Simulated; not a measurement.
# Charge state +1 of Na_Si in SiO2 (P3_121), part 2 of 2

Aim: the structure, spin and electronic states of Na_Si in SiO2 (P3_121) with charge +1. The model is a cell of 72 host atoms with 1 Si taken out and 1 Na put in.

Plane-wave PAW DFT, r2SCAN; relaxation and single points of a defect supercell at fixed charge in a uniform background.

So far: The structure; Geometry, r2SCAN.

### Step 3. Single point on the relaxed structure

Level of this step: plane-wave PAW DFT, r2SCAN; single point of a charged defect supercell on the structure relaxed with r2SCAN; PAW set soft_1.

Defect states can disperse in a cell of this size, so the energy is taken again at a 2×2×2 shifted mesh, on the relaxed structure. This run also reports how far each state near the gap is spread, and the spin density at the nuclei.

The sampling is now a 2×2×2 shifted mesh.

Contents of qp1_M2.point/input.yaml:

```yaml
crystal:
  checkpoint: "../qp1_M2.relax.run"
  host: checkpoint
total_charge: 1
basis:
  ecutwfc: 500
  xc_grid: 2
hamiltonian:
  xc: r2scan
  pseudopotentials: { kind: paw, paw: { folder: soft_1 } }
kpoints:
  mp_grid: { grid: [2, 2, 2], shift: [0.5, 0.5, 0.5] }
magnetization:
  spin_polarized: true
  initial_magnetization: 2
  spin_locking: { lock_magnetization: hard }
scf:
  occupations: { method: fermi_dirac, width: 0.01 }
  max_iter: 100
output:
  forces: true
  eigenvalues: true
  charged_corrections:
    epsilon: [2.49, 2.49, 2.52]
    static_epsilon: [4.64, 4.64, 4.86]
    defect_position: [0.265514, 0.265514, 0.5]
  eigenstates: { localisation: true }
  populations: true
  efg: {}
  band_densities: [{ bands: [v1, v1] }, { bands: [c1, c1] }]
  write_density: true
  write_potential: true
  volumetric_format: npy
checkpoint:
  read: "../qp1_M2.relax.run"
  write: "../qp1_M2.point.run"
  compress: false
  write_wavefunctions: false
  write_every: 100000
```

Command:

```console
$ dft run input.yaml --threads 4 --pin off --max-ram 15073MiB --backend cpu --events-out ev --progress --plain --runs-dir out
```

Numbers of over 12 decimals in the logs are rounded to 6 here.

Log:

```text
[...]
crystal.checkpoint: the structure is that of <dir>, a `relax` run, at its step 15: its result, under r2scan at a charge of 1 e; 72 atoms read, 0 with a starting moment; crystal.structure_sha256 for this input is
[...]
Crystal: 72 atoms, lattice volume = 908.797 Å³
Basis set: ecut = 500 eV, 23025 PW (Γ), exchange–correlation on 144×144×160 points (8 copies of the dense FFT grid, shifted against one another)
Bands: 267, of which v1, the nominal top of the filled ones, is band 194 counted from 1 (193 counted from 0)
Symmetry: 1 space group operations
[...]
k-points: 4 of 8 (time reversal used)
[...]
Stability of the state it starts from, as read at its close in the collinear treatment: not read, because the mixer in use, unlike msr1, does not test its closes by its own steps (another_mixer); its run was given moments
Starting moments: Σ|m| = 2 μB on 72 of 72 sites; this step starts from the density that it was given
[...]
SCF iter   9: F=-43562.528655 eV  HF=-43562.528655 eV  |F-HF|=5.72e-9  |Δ(HF+E_count)|=   7.49e-8  Δρ=1.13e-6 (↑1.03e-6 ↓1.13e-6)  dr2=2.65e-8  dr2_τ=2.90e-10  dr2_m=3.98e-10  M=2.000 μB ∫|m|=4.405 μB  ethr=2.58e-11  ⟨swp⟩=13.1  Hψ=15717  notcnv=0
SCF 1 converged in 9 iterations: F = -43562.528655 eV  dr2 = 2.65e-8
[...]
this state was not tested for a lower state beside it, because the mixer in use, unlike msr1, does not test its closes by its own steps (another_mixer; see scf.mixing.algorithm and scf.lower_state_search)
SCF converged after 9 iterations
Magnetization: 2.0000 μB (195.0000 up, 193.0000 down)
Absolute magnetization: 4.4039 μB (∫|ρ↑−ρ↓|, with the PAW one-centre terms)
[...]
Per-site moments (μB) at R_I (Å): [(-7.812134021987062e-5, 0.667054), (-0.00438505, 0.656816), (1.2576445794885085e-5, 0.664598), [... 69 left out ...]
Free energy (F): -43562.528655 eV
[...]
Internal energy: -43562.528655 eV  (E = F + TS)
E sigma→0 (E₀):  -43562.528655 eV
Fermi energy:    2.584576 (↑ 2.735420, ↓ 2.583576) eV
[...]
--- Forces (eV/Å), atoms counted from 1 ---
  atom   1  Si     0.00124447    -0.00456260    -0.00442562
  atom   2  Si    -0.00111216     0.00159161    -0.00073823
  [... 1 atom left out ...]
  atom   4  O      0.00032395    -0.00549703    -0.00078336
  [... 4 atoms left out ...]
  atom   9  O      0.00118234     0.00190586    -0.00433247
  atom  10  Na    -0.00158389    -0.00047278     0.00136446
  [... 1 atom left out ...]
  atom  12  Si     0.00296686     0.00391026     0.00301532
  [... 1 atom left out ...]
  atom  14  O     -0.00186368     0.00096641     0.00321813
  [... 1 atom left out ...]
  atom  16  O     -0.00491911    -0.00475967     0.00218221
  [... 13 atoms left out ...]
  atom  30  Si     0.00295702    -0.00902097    -0.00080880
  [... 1 atom left out ...]
  atom  32  O      0.00129375    -0.00466397     0.00115706
  [... 12 atoms left out ...]
  atom  45  O     -0.00226614    -0.00466933     0.00028683
  [... 27 atoms left out ...]
  max |Σ_I F_I| component: 1.22e-3 eV/Å
--- PAW observables at the nuclei: V_zz in 10²¹ V/m², potentials from the cell's mean, atoms counted from 1 ---
  [... 2 lines on atoms farther from the defect left out ...]
  atom   2  Si V_zz =    +1.652806   η = 0.4467   by run symmetry: allowed
            electrostatic potential = -1354.100080 V   contact ρ = 12845.840080 e/Å³   contact ρ_s (e/Å³): all electrons -0.322584, valence -0.311065
  [... 2 lines on atoms farther from the defect left out ...]
  atom   4  O  V_zz =   +23.575458   η = 0.4775   by run symmetry: allowed
[...]
atom   9  O  V_zz =   +23.130680   η = 0.4482   by run symmetry: allowed
[...]
atom  10  Na V_zz =    +1.127613   η = 0.2605   by run symmetry: allowed
[...]
atom  12  Si V_zz =    +1.691400   η = 0.4300   by run symmetry: allowed
[...]
atom  14  O  V_zz =   +23.129456   η = 0.4485   by run symmetry: allowed
[...]
atom  16  O  V_zz =   +23.514493   η = 0.4781   by run symmetry: allowed
[...]
atom  30  Si V_zz =    +2.157063   η = 0.7688   by run symmetry: allowed
[...]
atom  32  O  V_zz =    +8.454603   η = 0.1843   by run symmetry: allowed
[...]
atom  45  O  V_zz =    +8.450967   η = 0.1722   by run symmetry: allowed
[...]
F Makov-Payne    = n/a  (the rows are of the electrons' constant alone; dft place-levels tells what screens the charge)
[...]
--- Band table (eV; the first three rows and the last of 8) ---
[...]
[... further k-points left out ...]
--- Löwdin populations: 72 sites ---
  site symbol       q [e]    m [muB]
     0     Si      2.1915    -0.0009
     1     Si      2.2084    -0.0261
  [... 1 atom left out ...]
     3      O      6.4597     0.9021
  [... 4 atoms left out ...]
     8      O      6.4749    -0.8879
     9     Na      8.2018    -0.0053
  [... 1 atom left out ...]
    11     Si      2.2103    -0.0263
  [... 1 atom left out ...]
    13      O      6.4745     0.8888
  [... 1 atom left out ...]
    15      O      6.4605     0.9003
  [... 13 atoms left out ...]
    29     Si      2.2154    -0.0283
  [... 1 atom left out ...]
    31      O      6.7767     0.0152
  [... 12 atoms left out ...]
    44      O      6.7762     0.0135
  [... 27 atoms left out ...]
  spilling = 0.013026 (of n_electrons = 388.000000)
--- Band densities, each state counted as filled ---
  window                                       electrons  max residual (eV)  cut levels
  bands: [v1, v1]                    1.000000 + 1.000000             3.2e-4           0
  bands: [c1, c1]                    1.000000 + 1.000000             3.1e-4           0
```

Elapsed: 5.1 min, on 4 threads of Arm Neoverse V2, shared host; peak memory 6.3 GiB.

The column dr2 measures how far the density is from self-consistency, as an energy; F and HF (Harris–Foulkes) agree once it is small.

Under r2SCAN at a 2×2×2 shifted mesh the largest force component on this structure is 0.01 eV/Å.

States next to the filling edge at the first k-point, on the run's own zero (eigenstates.tsv). The participation number counts the atoms that a state is spread over, of 72; bands count from 0.

```
spin  band  energy (eV)  occupation  participation  largest share on  share
down   187        1.797        1.00           24.1               O14   0.12
down   188        1.835        1.00           27.8               O59   0.09
down   189        1.893        1.00           40.0               O70   0.04
down   190        1.900        1.00           30.8               O53   0.07
down   191        1.925        1.00           28.2               O68   0.09
down   192        1.947        1.00           24.8               O63   0.11
down   193        3.197        0.00            3.3               O16   0.40
down   194        3.427        0.00            4.3                O4   0.35
down   195        3.551        0.00            2.6               O14   0.59
down   196        9.425        0.00           67.5               O32   0.02
down   197       10.029        0.00           51.5               O40   0.04
  up   189        1.775        1.00           29.8               O72   0.08
  up   190        1.832        1.00           28.8               O61   0.08
  up   191        1.862        1.00           19.0               O23   0.11
  up   192        1.887        1.00           33.8               O69   0.06
  up   193        1.914        1.00           19.6               O68   0.13
  up   194        1.936        1.00           23.3               O63   0.12
  up   195        3.517        0.00            1.6                O9   0.78
  up   196        9.396        0.00           67.4               O32   0.02
  up   197       10.019        0.00           51.5               O34   0.04
  up   198       10.173        0.00           56.6               O67   0.03
  up   199       10.304        0.00           62.2               O26   0.03
```

Under r2SCAN at the first k-point of a 2×2×2 shifted mesh, the highest filled state is spin down, spread over 25 of 72 atoms, and the lowest empty one, 1.25 eV above it, is spin down, spread over 3 of 72 atoms.

Valence electrons by atom (Löwdin), nearest atoms first, with the excess over far atoms of the same element, which can also hold differences between inequivalent host sites (the log counts sites from 0):

```
atom  distance from the centre (Å)  electrons  excess
Na10                          0.24      8.202       -
  O4                          2.01      6.460  -0.325
 O16                          2.04      6.461  -0.324
 O14                          2.26      6.474  -0.310
  O9                          2.29      6.475  -0.309
 Si2                          3.22      2.208   0.014
Si12                          3.22      2.210   0.016
 O32                          3.34      6.777  -0.008
```

The largest moments in the atoms' spheres: O4 0.64, O16 0.64, O14 0.64, O9 -0.63, O6 0.07, O17 0.07 μB.

Spin density in the ac plane at fractional y = 0.266, through the centre, with atoms of Si and Na and O within 0.45 Å of it.

Ten even steps from '_' (-0.23 e/Å³) to '@' (0.20 e/Å³), each cell a mean:
```
++++++++++++++++++++++++++++++++++++++++++++++++++++++++
++++++++++++++++++++++++++++++++++++++++++++++++++++++++
++++++++++++++++++++++++++++++++++++++++++++++++++++++++
++++++++++++++++++++++++++++++++++++++++++++++++++++++++
++++++++++++++++++++++++++++++++++++++++++++++++++++++++
++++++++++++++++++++++++++++++++++++++++++++++++++++++++
++++++++++++++++++++++++++++++++++++++++++++++++++++++++
++++++++++++++++++++++++++++++++++++++++++++++++++++++++
++++++++++++++++++++++++++++++++++++++++++++++++++++++++
++++++++++++++++++++++++++++++++++++++++++++++++++++++++
++++++++++++++++++++++++++++++++++++++++++++++++++++++++
++++++++++++++++++++++++========++++++++++++++++++++++++
++++++++++++++++++++++++==____--++++++++++++++++++++++++
++++++++++++++++++++++++==..__--++++++++++++++++++++++++
++++++++++**++++++++++++++++++++++++++++++++++++++++++++
++++++**@@@@##++++++++++++++++++++++++++++++++++++++++++
++++++**%%%%##++++++++++++++++++++++++++++++++++++++++++
++++++++++**++++++++++++++++++++++++++++++++++++++++++++
++++++++++++++++++++++++++++++++++++++++++++++++++++++++
++++++++++++++++++++++++++++++++++++++++++++++++++++++++
++++++++++++++++++++++++++++++++++++++++++++++++++++++++
++++++++++++++++++++++++++++++++++++++++++++++++++++++++
++++++++++++++++++++++++++++++++++++++++++++++++++++++++
++++++++++++++++++++++++++++++++++++++++++++++++++++++++
```
Columns run along a (9.8 Å), rows up along c (10.8 Å). Atoms in or near the plane, at fractional coordinates: Si at (0.28, 0.00), Si at (0.99, 0.32), Na at (0.29, 0.50), Si at (0.01, 0.83), O at (0.15, 0.89), O at (0.44, 0.94), Si at (0.77, 0.99), Si at (0.53, 0.32), O at (0.94, 0.44), Si at (0.78, 0.50), Si at (0.50, 0.83), O at (0.93, 0.94).

Valence density in the ac plane at fractional y = 0.266, through the centre, with atoms of Si and Na and O within 0.45 Å of it. It is the smooth field of the valence electrons, not physical close to the nuclei.

Values in e/Å³, 13 rows by 16 columns, each cell a mean:
```
 0  0  1  1  0  1  3  2  0  0  1  1  0  1  4  3
 0  1  3  2  0  0  1  1  0  1  2  1  0  0  1  1
 0  0  0  0  0  0  0  0  0  0  0  0  0  0  0  0
 1  0  0  0  0  0  0  0  1  0  0  0  0  0  0  0
 0  0  0  0  0  0  0  0  0  0  0  0  0  0  0  0
 0  0  0  0  2  1  0  0  0  0  0  0  0  0  0  0
 0  0  0  1 10  3  0  0  0  0  0  0  0  1  2  2
 1  0  0  0  0  0  0  1  1  0  1  1  0  1  3  4
 0  0  1  0  0  0  0  0  0  0  1  1  0  0  0  0
 1  0  0  0  0  0  0  0  1  1  0  0  0  0  0  0
 1  0  0  0  0  0  0  0  1  1  0  0  0  0  0  0
 0  0  0  0  0  0  0  0  0  0  0  0  0  0  0  0
 0  0  0  0  0  0  0  0  0  0  0  0  0  0  0  0
```
Columns run along a (9.8 Å), rows up along c (10.8 Å). Atoms in or near the plane, at fractional coordinates: Si at (0.28, 0.00), Si at (0.99, 0.32), Na at (0.29, 0.50), Si at (0.01, 0.83), O at (0.15, 0.89), O at (0.44, 0.94), Si at (0.77, 0.99), Si at (0.53, 0.32), O at (0.94, 0.44), Si at (0.78, 0.50), Si at (0.50, 0.83), O at (0.93, 0.94).

Electrostatic potential energy in the ac plane at fractional y = 0.266, through the centre, with atoms of Si and Na and O within 0.45 Å of it. With pseudopotentials it is smooth inside the atoms' cores, unlike the true potential.

Ten even steps from '_' (-33 eV) to '@' (10 eV), each cell a mean:
```
@@@@@@@@%%++..::....==::::**@@@@@@@@%%==..--::..--__..++
####%%##--::==----**--____--####%%%%++==--::::++::____::
..::++==____++%%%%%%##==--::..::++++::::**##%%%%##==::::
::....++==++%%@@@@@@@@%%==__::__::**++**%%@@@@@@@@%%++__
..__::**%%@@@@@@@@@@@@%%==__..__::##@@@@@@@@@@@@@@%%++..
----**%%@@@@@@@@@@@@@@%%##++--==**%%@@@@@@@@@@@@@@%%##++
%%%%%%@@@@@@@@@@@@@@@@@@@@%%****%%@@@@@@@@@@@@@@@@@@@@%%
@@@@@@@@@@@@@@@@@@@@@@@@@@@@%%%%@@@@@@@@@@@@@@@@@@@@@@@@
@@@@@@@@@@@@@@@@@@@@@@@@@@@@@@@@@@@@@@@@@@@@@@@@@@@@@@@@
@@@@@@@@@@@@@@%%%%%%@@@@@@@@@@@@@@@@@@@@%%####%%%%@@@@@@
@@@@@@@@@@%%##----**%%@@@@@@@@@@@@@@%%##==....--##%%@@@@
@@@@@@@@@@%%--____..##@@@@@@@@@@@@@@%%++__--==__==####%%
%%@@@@@@@@%%==____--%%@@%%##%%@@@@@@%%**....::__--..__--
##%%@@@@@@@@%%##**%%@@@@##==++##%%%%%%**++----++==______
--++##%%%%%%@@@@@@@@@@@@%%++==--++##**==**%%%%%%%%++::--
____==######@@@@@@@@@@@@##==__..__==####%%@@@@@@@@##==__
____==##%%%%@@@@@@@@@@@@##--__..__--##@@@@@@@@@@@@##--__
::--**%%@@@@@@@@@@@@@@@@%%**--::--**%%@@@@@@@@@@@@%%**==
####%%@@@@@@@@@@@@@@@@@@@@%%##++##%%@@@@@@@@@@@@@@@@%%%%
@@@@@@@@@@@@@@@@@@@@@@@@@@@@%%##%%@@@@@@@@@@@@@@@@@@@@@@
@@@@@@@@@@@@@@@@@@@@@@@@@@@@@@@@@@@@@@@@@@@@@@@@@@@@@@@@
@@@@@@@@@@%%######%%@@@@@@@@@@@@@@@@@@%%%%####%%@@@@@@@@
@@@@@@@@%%**--....==##@@@@@@@@@@@@@@%%**--..::++%%@@@@@@
@@@@@@@@%%==__==--__**%%@@@@@@@@@@@@%%--__==::..**%%%%@@
```
Columns run along a (9.8 Å; values clipped at the 3rd and 97th percentile), rows up along c (10.8 Å). Atoms in or near the plane, at fractional coordinates: Si at (0.28, 0.00), Si at (0.99, 0.32), Na at (0.29, 0.50), Si at (0.01, 0.83), O at (0.15, 0.89), O at (0.44, 0.94), Si at (0.77, 0.99), Si at (0.53, 0.32), O at (0.94, 0.44), Si at (0.78, 0.50), Si at (0.50, 0.83), O at (0.93, 0.94).

### Step 4. Results

```json
{"charge": "+1", "total moment": "2.00 μB, locked in the input", "energy over the lowest state of this charge, uncorrected": "1.70 eV", "energy gained in the first finished relaxation of this state as set up": "10.18 eV, from the randomly displaced start", "largest displacement from the ideal sites": "0.73 Å", "neighbours of Na10": "O 2.12, O 2.13, O 2.16, O 2.17, Si 3.31, Si 3.32, Si 3.32, O 3.33, Si 3.37 Å", "move of Na10 off its site": "0.24 Å", "highest filled state at the first k-point": "spin down, spread over 25 of 72 atoms", "lowest empty state at the first k-point": "1.25 eV above it, spin down, spread over 3 of 72 atoms", "largest moment in an atom's sphere": "0.64 μB on O4; 3 others come within a tenth of that"}
```

In words: At charge +1 the cell relaxes by 10.18 eV from its start (a figure that depends in part on that start) in its first finished relaxation; after the last one (r2SCAN) atoms stand up to 0.73 Å from the ideal sites; at the first k-point the highest filled state is spread over 25 of 72 atoms and the lowest empty one lies 1.25 eV above it. Another run of this charge, with another spin or start, lies 1.70 eV lower under r2SCAN at a 2×2×2 shifted mesh, so this is not the ground state. The energy fell by 10.178 eV from the randomly displaced start; against the sites as typed, O9 ends farthest off, by 0.73 Å, once the mean shift is taken out. What this leaves open: r2SCAN makes the gap too small and tends to spread out bound carriers.

[Logs are printed without paths, hosts, clocks, repeated set-up lines and the standing remarks that a program may print on its own settings, such as how far it seeks lower states.]

[Hosts, paths, dates, database ids (printed as entryN), source tags and the programs' standing remarks are cut or masked in the printed files.]

[A defect's name tells the site on which it was built; relaxed atoms can leave that site.]

[For some hosts the program warned that the k-mesh of the response run may be too coarse for force constants and the static dielectric constant; such warnings are not shown here.]
